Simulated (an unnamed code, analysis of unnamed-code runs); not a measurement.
**A hop of O in TaAlO4 (C2/m), charge 0**

Wanted: path and barrier of a jump of O in TaAlO4 (C2/m) at charge 0. The case: V_O hop (2.6 Å), in a cell of 48 host atoms with 1 O taken out.

Calculated with the unnamed code; plane-wave PAW DFT, LDA; nudged elastic band between two relaxed defect structures.

Report form: the programs' logs are mostly left out.

### 1. The starting structure

The cell holds 47 atoms: 8 Ta, 8 Al and 31 O. Its edges and angles: a = 7.420 Å, b = 11.800 Å, c = 12.622 Å, α = 35.2°, β = 95.8°, γ = 78.5°. It derives from TaAlO4 (space group C2/m). Nearest the centre at fractional (0.422, 0.582, 0.578): O26 at 1.28 Å, Al10 at 1.40 Å, Ta3 at 1.77 Å, O17 at 2.31 Å, O20 at 2.31 Å, O44 at 2.41 Å, O41 at 2.41 Å, Al13 at 2.54 Å.

The cell's shortest repeat is 7.4 Å.

### 2. Relaxation of the start point, charge 0

A barrier is counted from a minimum, so both ends are relaxed first. Small random displacements break the symmetry of the ideal sites, so that the defect can distort if it gains by it.

Contents of q0.start/input.yaml:

```yaml
crystal:
  lattice:
    - [-1.95138912, 3.74990732, 6.0985647]
    - [10.10038375, 0.0, 6.10059767]
    - [12.05177288, 3.74990732, 0.00203297]
  atoms:
    - { symbol: Ta, position: [0.06302152, 0.16895866, 0.43697848] }
    - { symbol: Ta, position: [0.06302152, 0.16895866, 0.93697848] }
    - { symbol: Ta, position: [0.56302152, 0.66895866, 0.43697848] }
    - { symbol: Ta, position: [0.56302152, 0.66895866, 0.93697848] }
    - { symbol: Ta, position: [0.43697848, 0.33104134, 0.06302152] }
    - { symbol: Ta, position: [0.43697848, 0.33104134, 0.56302152] }
    - { symbol: Ta, position: [0.93697848, 0.83104134, 0.06302152] }
    - { symbol: Ta, position: [0.93697848, 0.83104134, 0.56302152] }
[... 35 atom lines left out ...]
    - { symbol: O, position: [0.56023121, 0.29760417, 0.93976879] }
    - { symbol: O, position: [0.43976879, 0.70239583, 0.06023121] }
    - { symbol: O, position: [0.93976879, 0.20239583, 0.06023121] }
    - { symbol: O, position: [0.93976879, 0.20239583, 0.56023121] }
basis:
  ecutwfc: 420
  xc_grid: 2
hamiltonian:
  xc: lda
kpoints:
  mp_grid: { grid: [1, 1, 1] }
scf:
  occupations: { method: fixed }
  max_iter: 60
output:
  forces: true
relax:
  f_tol: 0.015
  max_steps: 70
  random_displacement: { amplitude: 0.03, seed: 579 }
```

Launch:

```
> dft run input.yaml --threads 4 --pin off --max-ram 7536MiB --backend cpu --events-out ev --progress --plain --runs-dir out
```

Run time: 6.1 s. Hardware: 4 threads of AMD EPYC 9R45, shared host; peak memory 0.73 GiB; 21 s of CPU time.

The steps of the relaxation:

```
step  energy less that of the first step (eV)  largest force component (eV/Å)
   1                                   0.0000                          1.5658
   2                                  -0.3092                          0.5820
   3                                  -0.3813                          0.2087
   4                                  -0.3870                          0.1049
   5                                  -0.3890                          0.0145
   6                                  -0.3890                          0.0144
```

The atoms that moved most (Å, from the sites as typed, ahead of the random displacement):

```
atom      dx      dy      dz  length
 O31   0.015   0.000  -0.043   0.045
Al16  -0.012   0.035   0.001   0.037
Al13  -0.012  -0.034   0.001   0.036
 O22  -0.004   0.000   0.035   0.035
 O36  -0.011   0.024  -0.002   0.027
 O33  -0.012  -0.024  -0.002   0.027
 Ta2  -0.025   0.000  -0.004   0.025
 Ta3   0.023   0.000   0.009   0.025
```

Neighbours of O26 at the end:

```
atom  distance (Å)
Al10         1.805
 Ta6         1.883
 Ta3         2.237
 O31         2.490
 O38         2.653
 O17         2.811
 O20         2.811
 O41         2.843
 O44         2.844
```

Read from the output:

```
free energy                                                                                       : -98838.4388 eV
largest move from the ideal geometry of this structure, a common shift of the far atoms taken out : 0.04540 Å
```

The relaxation gained 0.389 eV and ended with a largest force component of 0.014 eV/Å.

### 3. Relaxation of the end point, charge 0

The end point is relaxed in the same cell and settings, so that the two energies compare.

Contents of q0.end/input.yaml:

```yaml
crystal:
  lattice:
    - [-1.95138912, 3.74990732, 6.0985647]
    - [10.10038375, 0.0, 6.10059767]
    - [12.05177288, 3.74990732, 0.00203297]
  atoms:
    - { symbol: Ta, position: [0.06302152, 0.16895866, 0.43697848] }
    - { symbol: Ta, position: [0.06302152, 0.16895866, 0.93697848] }
    - { symbol: Ta, position: [0.56302152, 0.66895866, 0.43697848] }
[... 6 atom lines left out ...]
    - { symbol: Al, position: [0.31007227, 0.51089678, 0.68992773] }
[... 2 atom lines left out ...]
    - { symbol: Al, position: [0.18992773, 0.98910322, 0.31007227] }
[... 2 atom lines left out ...]
    - { symbol: Al, position: [0.68992773, 0.48910322, 0.81007227] }
    - { symbol: O, position: [0.27995597, 0.92200693, 0.22004403] }
[... 2 atom lines left out ...]
    - { symbol: O, position: [0.77995597, 0.42200693, 0.72004403] }
[... 1 atom line left out ...]
    - { symbol: O, position: [0.22004403, 0.57799307, 0.77995597] }
[... 3 atom lines left out ...]
    - { symbol: O, position: [0.439673, 0.702236, 0.560327] }
[... 4 atom lines left out ...]
    - { symbol: O, position: [0.59589983, 0.53807985, 0.40410017] }
[... 6 atom lines left out ...]
    - { symbol: O, position: [0.19247512, 0.33383361, 0.80752488] }
[... 2 atom lines left out ...]
    - { symbol: O, position: [0.06023121, 0.79760417, 0.43976879] }
[... 2 atom lines left out ...]
    - { symbol: O, position: [0.56023121, 0.29760417, 0.93976879] }
[... 2 atom lines left out ...]
    - { symbol: O, position: [0.93976879, 0.20239583, 0.56023121] }
basis:
  ecutwfc: 420
  xc_grid: 2
hamiltonian:
  xc: lda
kpoints:
  mp_grid: { grid: [1, 1, 1] }
scf:
  occupations: { method: fixed }
  max_iter: 60
output:
  forces: true
relax:
  f_tol: 0.015
  max_steps: 70
  random_displacement: { amplitude: 0.03, seed: 579 }
```

It took 7.3 s on 4 threads; peak memory 0.73 GiB.

Step by step:

```
step  energy less that of the first step (eV)  largest force component (eV/Å)
   1                                   0.0000                          1.5884
   2                                  -0.3232                          0.6429
   3                                  -0.3915                          0.3375
   4                                  -0.4252                          0.0964
   5                                  -0.4238                          0.1054
   6                                  -0.4267                          0.0194
   7                                  -0.4268                          0.0079
```

Relaxation step 5 was tried and not accepted.

The atoms that moved most (Å, from the sites as typed, ahead of the random displacement):

```
atom      dx      dy      dz  length
 O34   0.114   0.000   0.017   0.115
Al10  -0.104   0.000  -0.002   0.104
 Ta6   0.067   0.000   0.016   0.069
 O24   0.048  -0.019  -0.021   0.055
 O21   0.048   0.018  -0.021   0.055
 O39  -0.046   0.000  -0.005   0.046
 O26  -0.029   0.000  -0.034   0.044
 O31   0.013   0.000  -0.038   0.040
```

Neighbours of O26 at the end:

```
atom  distance (Å)
Al10         1.936
Al16         1.941
Al13         1.941
 Ta3         2.119
 O20         2.470
 O17         2.470
 O41         2.545
 O44         2.545
```

This step gave:

* free energy: -98838.4392 eV
* largest move from the ideal geometry of this structure, a common shift of the far atoms taken out: 0.1167 Å

The relaxation gained 0.427 eV and ended with a largest force component of 0.0079 eV/Å. The end lies within 1 meV of the start.

### 4. Nudged elastic band, charge 0

7 movable images are laid between the ends on straight lines. Each image feels the true force across the path and a spring force along it. The highest image is set to climb to the top of the path.

This step: plane-wave PAW DFT, LDA; nudged elastic band between two relaxed defect structures.

Contents of q0.neb/input.yaml:

```yaml
crystal:
  lattice:
    - [-1.95138912, 3.74990732, 6.0985647]
    - [10.10038375, 0.0, 6.10059767]
    - [12.05177288, 3.74990732, 0.00203297]
  atoms:
    - { symbol: Ta, position: [0.06278273, 0.1687245, 0.43605663] }
    - { symbol: Ta, position: [0.06366985, 0.16778791, 0.93598869] }
    - { symbol: Ta, position: [0.56255108, 0.67090452, 0.43713857] }
    - { symbol: Ta, position: [0.56350556, 0.66797471, 0.93679924] }
    - { symbol: Ta, position: [0.43623436, 0.332471, 0.06212998] }
    - { symbol: Ta, position: [0.43628268, 0.33238712, 0.56325777] }
    - { symbol: Ta, position: [0.93585167, 0.83088411, 0.06368932] }
    - { symbol: Ta, position: [0.93751479, 0.83120931, 0.56339273] }
    - { symbol: Al, position: [0.31012756, 0.51087417, 0.18991579] }
    - { symbol: Al, position: [0.30996212, 0.51019811, 0.68969334] }
    - { symbol: Al, position: [0.81018294, 0.01130399, 0.18955129] }
    - { symbol: Al, position: [0.80960822, 0.01135609, 0.68941683] }
    - { symbol: Al, position: [0.18586138, 0.99339531, 0.30479687] }
    - { symbol: Al, position: [0.18980296, 0.98861912, 0.80972265] }
    - { symbol: Al, position: [0.68823047, 0.48923884, 0.31134513] }
    - { symbol: Al, position: [0.69502389, 0.48426475, 0.81395314] }
    - { symbol: O, position: [0.27994585, 0.92511615, 0.21824271] }
    - { symbol: O, position: [0.28075572, 0.92151987, 0.71882704] }
    - { symbol: O, position: [0.78094013, 0.42265687, 0.21860698] }
    - { symbol: O, position: [0.78136796, 0.42367281, 0.71975191] }
    - { symbol: O, position: [0.21778422, 0.57753602, 0.2813486] }
    - { symbol: O, position: [0.2224706, 0.58136012, 0.77717538] }
    - { symbol: O, position: [0.72020268, 0.0796794, 0.2794458] }
    - { symbol: O, position: [0.71817123, 0.07707449, 0.78177703] }
    - { symbol: O, position: [0.40481079, 0.46198023, 0.09605005] }
    - { symbol: O, position: [0.40361735, 0.4636614, 0.5959927] }
    - { symbol: O, position: [0.90444906, 0.96338646, 0.09512607] }
    - { symbol: O, position: [0.90351606, 0.96327796, 0.59474716] }
    - { symbol: O, position: [0.09765106, 0.03567945, 0.40486599] }
    - { symbol: O, position: [0.09559428, 0.03686856, 0.90389427] }
    - { symbol: O, position: [0.59222852, 0.53477526, 0.40744646] }
    - { symbol: O, position: [0.59480775, 0.53850662, 0.90202726] }
    - { symbol: O, position: [0.30460004, 0.16886535, 0.18871199] }
    - { symbol: O, position: [0.30722998, 0.1661112, 0.69226549] }
    - { symbol: O, position: [0.80609208, 0.66632157, 0.19345638] }
    - { symbol: O, position: [0.81094326, 0.66253611, 0.69508363] }
    - { symbol: O, position: [0.19228411, 0.3336615, 0.30741911] }
    - { symbol: O, position: [0.19233161, 0.33367273, 0.8072934] }
    - { symbol: O, position: [0.6925139, 0.8357488, 0.30723111] }
    - { symbol: O, position: [0.69210777, 0.83381367, 0.80723865] }
    - { symbol: O, position: [0.06342436, 0.79712108, 0.43973514] }
    - { symbol: O, position: [0.0600074, 0.79701892, 0.93953662] }
    - { symbol: O, position: [0.56009543, 0.29727543, 0.43942514] }
    - { symbol: O, position: [0.55995034, 0.30062539, 0.93624358] }
    - { symbol: O, position: [0.4390016, 0.70238641, 0.06054196] }
    - { symbol: O, position: [0.93836871, 0.2018632, 0.06139639] }
    - { symbol: O, position: [0.93902262, 0.20236346, 0.56053825] }
basis:
  ecutwfc: 420
  xc_grid: 2
hamiltonian:
  xc: lda
kpoints:
  mp_grid: { grid: [1, 1, 1] }
scf:
  occupations: { method: fixed }
  max_iter: 60
output:
  forces: true
neb:
  images: 7
  f_tol: 0.03
  climbing: true
  initial_path: linear
  max_iterations: 45
  order_check: false
  final_atoms:
    - { symbol: Ta, position: [0.06320139, 0.16774775, 0.43639001] }
    - { symbol: Ta, position: [0.0628038, 0.16670104, 0.93670369] }
    - { symbol: Ta, position: [0.56241128, 0.66716404, 0.43711334] }
[... 6 atom lines left out ...]
    - { symbol: Al, position: [0.31384607, 0.50541208, 0.68566437] }
[... 2 atom lines left out ...]
    - { symbol: Al, position: [0.18791617, 0.98823274, 0.30914943] }
[... 2 atom lines left out ...]
    - { symbol: Al, position: [0.69036264, 0.48578377, 0.81159782] }
    - { symbol: O, position: [0.28062958, 0.92064725, 0.21902686] }
[... 2 atom lines left out ...]
    - { symbol: O, position: [0.78048028, 0.42077989, 0.71889573] }
[... 1 atom line left out ...]
    - { symbol: O, position: [0.21827192, 0.57487973, 0.78124992] }
[... 3 atom lines left out ...]
    - { symbol: O, position: [0.43820257, 0.6968515, 0.56131088] }
[... 4 atom lines left out ...]
    - { symbol: O, position: [0.59242926, 0.5339552, 0.40716562] }
[... 6 atom lines left out ...]
    - { symbol: O, position: [0.19356065, 0.33144917, 0.80592984] }
[... 2 atom lines left out ...]
    - { symbol: O, position: [0.06074541, 0.795121, 0.43889207] }
[... 2 atom lines left out ...]
    - { symbol: O, position: [0.56062204, 0.29523777, 0.93877655] }
[... 2 atom lines left out ...]
    - { symbol: O, position: [0.9398903, 0.2021512, 0.56053888] }
```

Wall time 87 s (4 threads); peak memory 1.3 GiB.

The path, image by image:

```
image  path (Å)  energy (eV)      O26: x, y, z (Å)
    0     0.000       0.0000  11.078, 3.748, 5.291
    1     0.462       0.4828  11.222, 3.748, 5.464
    2     0.924       2.6990  11.542, 3.748, 5.710
    3     1.386       3.6204  11.882, 3.748, 5.951
    4     1.756       3.1419  12.170, 3.748, 6.172
    5     2.125       1.9568  12.452, 3.748, 6.397
    6     2.496       0.7265  12.713, 3.748, 6.614
    7     2.866       0.1132  12.903, 3.748, 6.807
    8     3.236      -0.0004  12.948, 3.748, 6.925
```

This step gave:

- free energy: -98834.8184 eV
- barrier forward: 3.620 eV
- barrier backward: 3.621 eV
- end less start: -4.34e-4 eV
- hop length: 2.483 Å

Track of the atom that was set to move:

```
image  x (Å)  y (Å)  z (Å)  nearest neighbour  distance (Å)
    0  11.08  3.748  5.291                 Al         1.805
    1  11.22  3.748  5.464                 Al         1.817
    2  11.54  3.748   5.71                 Al         1.732
    3  11.88  3.748  5.951                 Al         1.673
    4  12.17  3.748  6.172                 Al         1.669
    5  12.45  3.748  6.397                 Al         1.711
    6  12.71  3.748  6.614                 Al         1.788
    7   12.9  3.748  6.807                 Al         1.877
    8  12.95  3.748  6.925                 Al         1.936
```

The band met its tolerance of 0.03 eV/Å after 10 iterations, with image 3 on top (the start counts as 0). O26, which moves farthest between the ends, has 1 Al at 1.81 Å and 1 Ta at 1.88 Å nearest at the start and 1 Al at 1.67 Å and 1 Ta at 1.85 Å at the top.

(Part 1 of 2 ends here.)

[Logs are printed without paths, hosts, clocks, repeated set-up lines and the standing remarks that a program may print on its own settings, such as how far it seeks lower states.]

[Hosts, paths, dates, database ids (printed as entryN), source tags and the programs' standing remarks are cut or masked in the printed files.]
